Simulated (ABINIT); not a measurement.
**LiTaO3 (R3c): bands and cutoff in G0W0 with ABINIT**

Aim: raise bands and screening cutoff together for LiTaO3 (R3c) and follow gap and time.

Calculated with ABINIT 10.8.3; PBE and many-body steps on it, plane waves.

### Step 1. The structure

The structure is trigonal, space group R3c (No. 161). The conventional cell has a = 5.154 Å, b = 5.154 Å, c = 13.783 Å, α = 90.00°, β = 90.00°, γ = 120.00°. Nearest to Li lie 6 O at 2.04 to 2.31 Å. Ta has 6 O at 1.91 to 2.07 Å nearest. Nearest to O lie 2 Ta at 1.91 to 2.07 Å and 2 Li at 2.04 to 2.31 Å. Farther neighbours and most contacts between anions are not listed.

The cell and positions come from the Crystallography Open Database and are kept as given unless a step says otherwise. Spin-orbit coupling is left out unless a step names it.

### Step 2. Empty states on the mesh, 2×2×2 mesh, 569 bands

This step: ABINIT 10.8.3; DFT, PBE, plane waves, norm-conserving pseudopotentials.

The sums over transitions need many empty states on a uniform mesh; this step solves for them.

Input file run.abi:

```
acell 3*1.0 Angstrom
rprim 
  2.576999999999 1.487831643701 4.594333333300
  -2.576999999999 1.487831643701 4.594333333300
  -0.000000000000 -2.975663287402 4.594333333300
ntypat 3
znucl 3 73 8
natom 10
typat 1 1 2 2 3 3 3 3 3 3
xred 
  0.280800000000 0.280800000000 0.280800000000
  0.780800000000 0.780800000000 0.780800000000
  0.000900000000 0.000900000000 0.000900000000
  0.500900000000 0.500900000000 0.500900000000
  0.119270000000 0.363700000000 0.726430000000
  0.726430000000 0.119270000000 0.363700000000
  0.363700000000 0.726430000000 0.119270000000
  0.226430000000 0.863700000000 0.619270000000
  0.863700000000 0.619270000000 0.226430000000
  0.619270000000 0.226430000000 0.863700000000
pp_dirpath "pseudos"
pseudos "Li.upf, Ta.upf, O.upf"
ecut 36
ngkpt 2 2 2
nshiftk 1
shiftk 0 0 0
kptopt 1
chksymbreak 0
iscf -2
irdden 1
istwfk *1
nband 569
nbdbuf 50
tolwfr 1e-09
nstep 60
prtvol 0
indata_prefix "in"
outdata_prefix "out"
tmpdata_prefix "tmp"
```

Launch:

```sh
$ OMP_NUM_THREADS=2 mpirun -n 4 abinit run.abi > log
```

Numbers of over 12 decimals in the logs are rounded to 6 here.

What it wrote:

```text
.Version 10.8.3 of ABINIT. v10.8.2 released Aug 2026.

 Symmetries : space group R3 c (#161); Bravais hR (rhombohedral)
[... echo of the input left out ...]
== DATASET  1 ==================================================================
-   mpi_nproc: 4, omp_nthreads: 2 (-1 if OMP is not activated)

--- !DatasetInfo
iteration_state: {dtset: 1, }
dimensions: {natom: 10, nkpt: 4, mband: 569, nsppol: 1, nspinor: 1, nspden: 1, mpw: 7372, }
cutoff_energies: {ecut:  36.0, pawecutdg:  -1.0, }
[...]
5.93526    5.93526    5.95477    5.97327    5.97329    5.99860    6.01674    6.01688
   6.04339    6.05960    6.06669    6.06793    6.07051    6.07545    6.08058    6.10322
   6.14954
 prteigrs : prtvol=0 or 1, do not print more k-points.

== END DATASET(S) ==============================================================
================================================================================

 -outvars: echo values of variables after computation  --------
            nband         569
             nkpt           4
          spgroup         161
 [... the other variables as echoed above ...]

 Calculation completed.
```

It took 3.6 min on 4 MPI ranks of Arm Neoverse V2, shared host; peak memory 0.68 GiB.

This step gave:

```yaml
gap: 3.950 eV
k_of_the_valence_top: 0, 0, 0
k_of_the_conduction_bottom: 0, 0, 0
least_direct_gap: 3.950 eV
k_points_computed: 4
lowest_point_of_the_top_converged_band_above_the_valence_top: 149.2150 eV
```

On this mesh the gap is 3.950 eV.

The density comes from a self-consistent run that is not shown.

### Step 3. Screening, 2×2×2 mesh, 130 bands, screening to 68.6 eV

The RPA dielectric matrix is built and inverted for each q.

This step: RPA screening on PBE, plane waves, norm-conserving pseudopotentials.

Changes to run.abi since step 2:

```diff
@@ -28,10 +28,11 @@
 chksymbreak 0
-iscf -2
-irdden 1
 istwfk *1
-nband 569
-nbdbuf 50
-tolwfr 1e-09
-nstep 60
-prtvol 0
+occopt 1
+irdwfk 1
+optdriver 3
+nband 130
+ecuteps 2.52
+inclvkb 2
+awtr 1
+symchi 1
 indata_prefix "in"
```

Launch:

```sh
$ OMP_NUM_THREADS=1 mpirun -n 8 abinit run.abi > log
```

What it wrote:

```text
.Version 10.8.3 of ABINIT. v10.8.2 released Aug 2026.

 Symmetries : space group R3 c (#161); Bravais hR (rhombohedral)
[... echo of the input left out ...]
== DATASET  1 ==================================================================
-   mpi_nproc: 8, omp_nthreads: 1 (-1 if OMP is not activated)

--- !DatasetInfo
iteration_state: {dtset: 1, }
dimensions: {natom: 10, nkpt: 4, mband: 130, nsppol: 1, nspinor: 1, nspden: 1, mpw: 7372, }
cutoff_energies: {ecut:  36.0, pawecutdg:  -1.0, }
electrons: {nelect:   6.80000000E+01, charge:   0.00000000E+00, occopt:   1.00000000E+00, tsmear:   1.00000000E-02, }

 SCREENING: Calculation of the susceptibility and dielectric matrices

 Based on a program developped by R.W. Godby, V. Olevano, G. Onida, and L. Reining.
 Incorporated in ABINIT by V. Olevano, G.-M. Rignanese, and M. Torrent.
.Using double precision arithmetic ; gwpc =  8

[... cell and pseudopotentials left out ...]
--------------------------------------------------------------------------------

 ==== K-mesh for the wavefunctions ====
 Number of points in the irreducible wedge :     4
[... list of points left out ...]
 Together with  6 symmetry operations and time-reversal symmetry
 yields     8 points in the full Brillouin Zone.

 ==== Q-mesh for the screening function ====
 Number of points in the irreducible wedge :     4
[... list of points left out ...]
 Together with  6 symmetry operations and time-reversal symmetry
 yields     8 points in the full Brillouin Zone.

 setmesh: FFT mesh size selected  =    36x   36x   36
          total number of points  =        46656

 vcoul_init : cutoff-mode = AUXILIARY_FUNCTION
 q-points for optical limit:   1
     1)      0.000010    0.000020    0.000030

- screening: taking advantage of time-reversal symmetry
- Maximum band index for partially occupied states nbvw = 34
- Remaining bands to be divided among processors   nbcw = 96
- Number of bands treated by each node ~12

 Number of electrons calculated from density =   68.0000; Expected =   68.0000
 average of density, n =  0.095339
 r_s =    1.3579
 omega_plasma =   29.7845 [eV]

 calculating chi0 at frequencies [eV] :
  1    0.000000E+00    0.000000E+00
  2    0.000000E+00    2.978453E+01

--------------------------------------------------------------------------------
  q-point number  1        q = ( 0.000000, 0.000000, 0.000000) [r.l.u.]
--------------------------------------------------------------------------------
[... chi0 elements left out ...]
 For q-point:  0.000010 0.000020 0.000030
  dielectric constant =   5.1033
  dielectric constant without local fields =   5.4640

  Average fulfillment of the sum rule on Im[epsilon] for q-point    1 :     57.77  [%]
[... wings left out ...]
  q-point number  2        q = ( 0.500000, 0.000000, 0.000000) [r.l.u.]
--------------------------------------------------------------------------------
[... chi0 elements left out ...]
  Average fulfillment of the sum rule on Im[epsilon] for q-point    2 :     64.57  [%]

 [... 2 further q-points ...]
```

Run time: 20 s. Hardware: 8 MPI ranks; peak memory 2.9 GiB; 2.7 min of CPU time.

Numbers from this step:

```
ε∞ with local fields, on this mesh, along the program's q direction : 5.103
the same without local fields                                       : 5.464
plasma frequency                                                    : 29.78 eV
plane waves in the screening matrix                                 : 139
```

Local fields lower ε∞ by 7 %. On a Γ-centred mesh this coarse the value itself is usually too large, while a short band sum pulls it down.

### Step 4. 130 bands, 68.6 eV

The self-energy is evaluated for the states that the input lists, and the levels follow from it, in one-shot runs by the linearised quasiparticle equation.

This step: G0W0 on PBE, plane waves, norm-conserving pseudopotentials.

Changes to run.abi since step 3:

```diff
@@ -31,8 +31,21 @@
 irdwfk 1
-optdriver 3
+optdriver 4
 nband 130
+gwcalctyp 0
+ecutsigx 36
+symsigma 1
+nkptgw 4
+kptgw 
+  0.0000000000 0.0000000000 0.0000000000
+  0.5000000000 0.0000000000 0.0000000000
+  0.5000000000 0.5000000000 0.0000000000
+  0.5000000000 0.5000000000 0.5000000000
+bdgw 
+  33 36
+  33 36
+  33 36
+  31 36
 ecuteps 2.52
-inclvkb 2
-awtr 1
-symchi 1
+irdscr 1
+ppmodel 1
 indata_prefix "in"
```

What it wrote:

```text
.Version 10.8.3 of ABINIT. v10.8.2 released Aug 2026.

 Symmetries : space group R3 c (#161); Bravais hR (rhombohedral)
[... echo of the input left out ...]
== DATASET  1 ==================================================================
-   mpi_nproc: 8, omp_nthreads: 1 (-1 if OMP is not activated)

--- !DatasetInfo
iteration_state: {dtset: 1, }
dimensions: {natom: 10, nkpt: 4, mband: 130, nsppol: 1, nspinor: 1, nspden: 1, mpw: 7372, }
cutoff_energies: {ecut:  36.0, pawecutdg:  -1.0, }
electrons: {nelect:   6.80000000E+01, charge:   0.00000000E+00, occopt:   1.00000000E+00, tsmear:   1.00000000E-02, }

 SIGMA: Calculation of the GW corrections

 Based on a program developped by R.W. Godby, V. Olevano, G. Onida, and L. Reining.
 Incorporated in ABINIT by V. Olevano, G.-M. Rignanese, and M. Torrent.
.Using double precision arithmetic ; gwpc =  8

[... cell and pseudopotentials left out ...]
--------------------------------------------------------------------------------

 ==== K-mesh for the wavefunctions ====
 Number of points in the irreducible wedge :     4
[... list of points left out ...]
 Together with  6 symmetry operations and time-reversal symmetry
 yields     8 points in the full Brillouin Zone.

 ==== Q-mesh for screening function ====
 Number of points in the irreducible wedge :     4
[... list of points left out ...]
 Together with  6 symmetry operations and time-reversal symmetry
 yields     8 points in the full Brillouin Zone.

 vcoul_init : cutoff-mode = AUXILIARY_FUNCTION
 q-points for optical limit:   1
     1)      0.000010    0.000020    0.000030
 setmesh: FFT mesh size selected  =    60x   60x   60
          total number of points  =       216000

 Number of electrons calculated from density =   68.0000; Expected =   68.0000
 average of density, n =  0.095339
 r_s =    1.3579
 omega_plasma =   29.7845 [eV]

 === KS Band Gaps ===
  >>>> For spin  1
   Minimum direct gap =   3.9498 [eV], located at k-point      :   0.0000  0.0000  0.0000
   Fundamental gap    =   3.9498 [eV], Top of valence bands at :   0.0000  0.0000  0.0000
                                       Bottom of conduction at :   0.0000  0.0000  0.0000
 SIGMA fundamental parameters:
 PLASMON POLE MODEL  1
 number of plane-waves for SigmaX                 7325
 number of plane-waves for SigmaC and W            139
 number of plane-waves for wavefunctions          7325
 number of bands                                   130
 number of independent spin polarizations            1
 number of spinorial components                      1
 number of k-points in IBZ                           4
 number of q-points in IBZ                           4
 number of symmetry operations                       6
 number of k-points in BZ                            8
 number of q-points in BZ                            8
 number of frequencies for dSigma/dE                 9
 frequency step for dSigma/dE [eV]                0.25
 number of omega for Sigma on real axis              0
 max omega for Sigma on real axis  [eV]           0.00
 zcut for avoiding poles [eV]                     0.10

 EPSILON^-1 parameters (SCR file):
 dimension of the eps^-1 matrix on file            139
 dimension of the eps^-1 matrix used               139
 number of plane-waves for wavefunctions          7325
 number of bands                                   130
 number of q-points in IBZ                           4
 number of frequencies                               2
 number of real frequencies                          1
 number of imag frequencies                          1

 matrix elements of self-energy operator (all in [eV])

 Perturbative Calculation

--- !SelfEnergy_ee
iteration_state: {dtset: 1, }
kpoint     : [   0.000,    0.000,    0.000, ]
spin       : 1
KS_gap     :    3.950
QP_gap     :    5.694
Delta_QP_KS:    1.744
data: !SigmaeeData |
     Band     E0 <VxcDFT>   SigX SigC(E0)      Z dSigC/dE  Sig(E)    E-E0       E
       33   4.290 -19.940 -24.508   4.732   0.791  -0.264 -19.811   0.129   4.419
       34   4.290 -19.940 -24.508   4.732   0.791  -0.264 -19.811   0.129   4.419
       35   8.239 -15.743  -9.741  -3.764   0.837  -0.194 -13.870   1.874  10.113
       36   8.239 -15.743  -9.741  -3.764   0.837  -0.194 -13.870   1.874  10.113

--- !SelfEnergy_ee
iteration_state: {dtset: 1, }
kpoint     : [   0.500,    0.000,    0.000, ]
spin       : 1
KS_gap     :    4.948
QP_gap     :    6.799
Delta_QP_KS:    1.850
data: !SigmaeeData |
     Band     E0 <VxcDFT>   SigX SigC(E0)      Z dSigC/dE  Sig(E)    E-E0       E
       33   4.071 -19.580 -24.213   4.727   0.791  -0.264 -19.506   0.074   4.145
       34   4.071 -19.580 -24.213   4.727   0.791  -0.264 -19.506   0.074   4.145
[...]
--- !SelfEnergy_ee
iteration_state: {dtset: 1, }
kpoint     : [   0.500,    0.500,    0.000, ]
spin       : 1
KS_gap     :    4.242
QP_gap     :    6.041
Delta_QP_KS:    1.799
data: !SigmaeeData |
     Band     E0 <VxcDFT>   SigX SigC(E0)      Z dSigC/dE  Sig(E)    E-E0       E
[...]
--- !SelfEnergy_ee
iteration_state: {dtset: 1, }
kpoint     : [   0.500,    0.500,    0.500, ]
spin       : 1
KS_gap     :    5.580
QP_gap     :    7.444
Delta_QP_KS:    1.864
data: !SigmaeeData |
     Band     E0 <VxcDFT>   SigX SigC(E0)      Z dSigC/dE  Sig(E)    E-E0       E
[...]
34   4.015 -19.540 -24.177   4.716   0.792  -0.263 -19.477   0.063   4.078
       35   9.595 -16.352 -10.148  -3.878   0.829  -0.207 -14.426   1.927  11.522
       36   9.595 -16.352 -10.148  -3.878   0.829  -0.207 -14.426   1.927  11.522

 New Fermi energy :        2.388356E-01 Ha ,    6.499047E+00 eV

 === QP Band Gaps ===
  >>>> For spin  1
   Minimum direct gap =   5.6940 [eV], located at k-point      :   0.0000  0.0000  0.0000
   Fundamental gap    =   5.6940 [eV], Top of valence bands at :   0.0000  0.0000  0.0000
                                       Bottom of conduction at :   0.0000  0.0000  0.0000

== END DATASET(S) ==============================================================
================================================================================

 -outvars: echo values of variables after computation  --------
           etotal      0.0000000000E+00
            nband         130
             nkpt           4
          spgroup         161
 [... the other variables as echoed above ...]

 Calculation completed.
```

Run time: 5.4 s. Hardware: 8 MPI ranks; peak memory 1.7 GiB; 42 s of CPU time.

This step gave:

```
G0W0 gap on the mesh                         : 5.694 eV
starting gap on the mesh                     : 3.950 eV
k of the valence top                         : 0, 0, 0
k of the conduction bottom                   : 0, 0, 0
Z at the valence top                         : 0.791
Z at the conduction bottom                   : 0.837
least direct G0W0 gap on the computed points : 5.694 eV
```

The gap on the mesh goes from 3.95 eV to 5.69 eV, a correction of +1.74 eV.

### Step 5. Screening, 2×2×2 mesh, 180 bands, screening to 90.6 eV

This step: RPA screening on PBE, plane waves, norm-conserving pseudopotentials.

Changes to run.abi since step 4:

```diff
@@ -31,21 +31,8 @@
 irdwfk 1
-optdriver 4
-nband 130
-gwcalctyp 0
-ecutsigx 36
-symsigma 1
-nkptgw 4
-kptgw 
-  0.0000000000 0.0000000000 0.0000000000
-  0.5000000000 0.0000000000 0.0000000000
-  0.5000000000 0.5000000000 0.0000000000
-  0.5000000000 0.5000000000 0.5000000000
-bdgw 
-  33 36
-  33 36
-  33 36
-  31 36
-ecuteps 2.52
-irdscr 1
-ppmodel 1
+optdriver 3
+nband 180
+ecuteps 3.33
+inclvkb 2
+awtr 1
+symchi 1
 indata_prefix "in"
```

What it wrote:

```text
.Version 10.8.3 of ABINIT. v10.8.2 released Aug 2026.

 Symmetries : space group R3 c (#161); Bravais hR (rhombohedral)
[... echo of the input left out ...]
== DATASET  1 ==================================================================
-   mpi_nproc: 8, omp_nthreads: 1 (-1 if OMP is not activated)

--- !DatasetInfo
iteration_state: {dtset: 1, }
dimensions: {natom: 10, nkpt: 4, mband: 180, nsppol: 1, nspinor: 1, nspden: 1, mpw: 7372, }
cutoff_energies: {ecut:  36.0, pawecutdg:  -1.0, }
electrons: {nelect:   6.80000000E+01, charge:   0.00000000E+00, occopt:   1.00000000E+00, tsmear:   1.00000000E-02, }

 SCREENING: Calculation of the susceptibility and dielectric matrices

 Based on a program developped by R.W. Godby, V. Olevano, G. Onida, and L. Reining.
 Incorporated in ABINIT by V. Olevano, G.-M. Rignanese, and M. Torrent.
.Using double precision arithmetic ; gwpc =  8

[... cell and pseudopotentials left out ...]
--------------------------------------------------------------------------------

 ==== K-mesh for the wavefunctions ====
 Number of points in the irreducible wedge :     4
[... list of points left out ...]
 Together with  6 symmetry operations and time-reversal symmetry
 yields     8 points in the full Brillouin Zone.

 ==== Q-mesh for the screening function ====
 Number of points in the irreducible wedge :     4
[... list of points left out ...]
 Together with  6 symmetry operations and time-reversal symmetry
 yields     8 points in the full Brillouin Zone.

 setmesh: FFT mesh size selected  =    40x   40x   40
          total number of points  =        64000

 vcoul_init : cutoff-mode = AUXILIARY_FUNCTION
 q-points for optical limit:   1
     1)      0.000010    0.000020    0.000030

- screening: taking advantage of time-reversal symmetry
- Maximum band index for partially occupied states nbvw = 34
- Remaining bands to be divided among processors   nbcw = 146
- Number of bands treated by each node ~18

 Number of electrons calculated from density =   68.0000; Expected =   68.0000
 average of density, n =  0.095339
 r_s =    1.3579
 omega_plasma =   29.7845 [eV]

 calculating chi0 at frequencies [eV] :
  1    0.000000E+00    0.000000E+00
  2    0.000000E+00    2.978453E+01

--------------------------------------------------------------------------------
  q-point number  1        q = ( 0.000000, 0.000000, 0.000000) [r.l.u.]
--------------------------------------------------------------------------------
[... chi0 elements left out ...]
 For q-point:  0.000010 0.000020 0.000030
  dielectric constant =   5.0912
  dielectric constant without local fields =   5.4781

  Average fulfillment of the sum rule on Im[epsilon] for q-point    1 :     67.97  [%]
[... wings left out ...]
  q-point number  2        q = ( 0.500000, 0.000000, 0.000000) [r.l.u.]
--------------------------------------------------------------------------------
[... chi0 elements left out ...]
  Average fulfillment of the sum rule on Im[epsilon] for q-point    2 :     73.30  [%]

 [... 2 further q-points ...]
```

The job ended after 33 s (8 MPI ranks; peak memory 3.4 GiB).

This step gave:

| Item | Value |
| --- | --- |
| ε∞ with local fields, on this mesh, along the program's q direction | 5.091 |
| the same without local fields | 5.478 |
| plasma frequency | 29.78 eV |
| plane waves in the screening matrix | 199 |

(Part 1 of 2 ends here.)

[Paths, hosts, dates, memory and timing lines, banners, echoed tables and standing remarks are left out of the program output.]

[Logs are printed without paths, hosts, clocks, repeated set-up lines and the standing remarks that a program may print on its own settings, such as how far it seeks lower states.]

[Runs of the session that timed out or met a known fault of the program may be left out.]

[Hosts, paths, dates, database ids (printed as entryN), source tags and the programs' standing remarks are cut or masked in the printed files.]

[G0W0 gaps are taken among the corrected bands and points alone; a level outside them can change the order at an edge.]

[Where the unnamed code stands beside ABINIT at settings called matched, ABINIT's density can come from a denser mesh and the files from another edition; pairs whose starting gaps differed by over 0.03 eV were left out, so agreement reads better than it is.]
